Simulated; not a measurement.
**Cr (Chromium): parallel and opposed starts**

Aim: find out whether Cr (Chromium) keeps magnetic moments.

Main program and level: unnamed code; PBE with U = 3.15 eV on Cr d, ortho-atomic projectors; plane waves, U on orthogonalised atomic orbitals unless named otherwise, collinear spin, no spin–orbit coupling.

Most raw output is cut from this account.

### 1. Starting point

The structure is cubic, space group Im-3m (No. 229). The conventional cell has a = 2.884 Å, b = 2.884 Å, c = 2.884 Å, α = 90.00°, β = 90.00°, γ = 90.00°. Cr has 8 Cr at 2.50 Å nearest.

### 2. Probe run

One run in the crystal's own cell, under PBE with U = 3.15 eV on Cr d, ortho-atomic projectors, shows which elements keep a moment. Transition or f elements with 0.3 μB or more enter the spin model; moments induced on other atoms do not.

Input file input.yaml:

```yaml
crystal:
  lattice:
    - [-1.44195, 1.44195, 1.44195]
    - [1.44195, -1.44195, 1.44195]
    - [1.44195, 1.44195, -1.44195]
  atoms:
    - { symbol: Cr, position: [0.0, 0.0, 0.0], spin: 2.5 }
magnetization:
  spin_polarized: true
kpoints:
  mp_grid: { grid: [19, 19, 19] }
hamiltonian:
  xc: pbe
  hubbard:
    sites: [{ species: Cr, l: d, u_eff: 3.15 }]
    projectors: ortho-atomic
scf:
  occupations: { method: fermi_dirac, width: 0.1 }
output:
  eigenvalues: true
```

On the command line:

```
> dft run input.yaml --threads 4 --pin off --max-ram 8192MiB --backend cpu --events-out ev --progress --plain --runs-dir out
```

Elapsed: 27 s, on 4 threads of Arm Neoverse V1, shared host; peak memory 1.2 GiB; 99 s of CPU time.

No atom keeps a moment above 0.05 μB.

The run ends non-magnetic; no element reaches 0.3 μB.

### 3. Parallel start

The parallel start is run again with a narrower occupation width, which is kinder to small moments.

input.yaml, as its differences from that of step 2:

```diff
@@ -17,3 +17,3 @@
 scf:
-  occupations: { method: fermi_dirac, width: 0.1 }
+  occupations: { method: fermi_dirac, width: 0.08 }
 output:
```

Run time: 29 s. Hardware: 4 threads; peak memory 1.2 GiB; 1.7 min of CPU time.

No atom keeps a moment above 0.05 μB.

The run ends non-magnetic.

### 4. Compensated q=(1/2,1/2,1/2) +− start

Some crystals lose a parallel moment but keep an opposed one, so this pattern is tried.

input.yaml, the sections that differ from step 3:

```yaml
crystal:
  lattice:
    - [-2.8839, 2.8839, 2.8839]
    - [0.0, 0.0, 2.8839]
    - [0.0, 2.8839, 0.0]
  atoms:
    - { symbol: Cr, position: [0.0, 0.0, 0.0], spin: 2.5 }
    - { symbol: Cr, position: [0.5, 0.0, 0.0], spin: -2.5 }
output:
  eigenvalues: true
  write_density: true
  write_potential: true
  elf: true
  volumetric_format: npy
# magnetization, kpoints, hamiltonian, scf: as in step 3
```

Run time: 4.1 s. Hardware: 4 threads; peak memory 0.5 GiB; 15 s of CPU time.

Spin moment in the sphere by atom:

```tsv
atom	spin moment in the sphere (μB)
Cr1	3.13
Cr2	-3.13
```

The run ends antiferromagnetic.

### 5. Compensated q=(0,0,1/2) +− start

This run holds the same structure in another cell (a 4.995 → 2.498 Å, b 2.884 → 2.498 Å, c 2.884 → 4.995 Å, α 90.0 → 109.5°, β 54.7 → 109.5°, γ 54.7 → 109.5°).

input.yaml, the sections that differ from step 4:

```yaml
crystal:
  lattice:
    - [-1.44195, 1.44195, 1.44195]
    - [1.44195, -1.44195, 1.44195]
    - [2.8839, 2.8839, -2.8839]
  atoms:
    - { symbol: Cr, position: [0.0, 0.0, 0.0], spin: 2.5 }
    - { symbol: Cr, position: [0.0, 0.0, 0.5], spin: -2.5 }
kpoints:
  mp_grid: { grid: [20, 20, 10] }
output:
  eigenvalues: true
# magnetization, hamiltonian, scf: as in step 4
```

The job ended after 9.2 s (4 threads; peak memory 0.79 GiB; 34 s of CPU time).

Spin moment in the sphere by atom:

```tsv
atom	spin moment in the sphere (μB)
Cr1	3.35
Cr2	-3.35
```

The run ends antiferromagnetic.

### 6. Outcome

| Quantity | Value |
| --- | --- |
| start “parallel +” | non-magnetic, largest moment 0 μB, 1198.4 meV an atom |
| start “compensated q=(1/2,1/2,1/2) +−” | antiferromagnetic, largest moment 3.13 μB, 0.0 meV an atom |
| start “compensated q=(0,0,1/2) +−” | antiferromagnetic, largest moment 3.35 μB, 578.8 meV an atom |

In words: Cr (Chromium) kept no moment of 0.3 μB in the first parallel run. Of the further starts the lowest ends antiferromagnetic, with moments up to 3.13 μB. Energies are taken at zero occupation width, and those of different cells carry their own mesh errors.

[Logs and program files are shortened in this print: banners, set-up blocks, solver, clock and traceback lines can be left out without a mark of their own.]

[Logs are printed without paths, hosts, clocks, repeated set-up lines and the standing remarks that a program may print on its own settings, such as how far it seeks lower states.]

[Hosts, paths, dates, database ids (printed as entryN), source tags and the programs' standing remarks are cut or masked in the printed files.]

[Where a cell is said to come from a database of computed structures, the database is the Materials Project.]
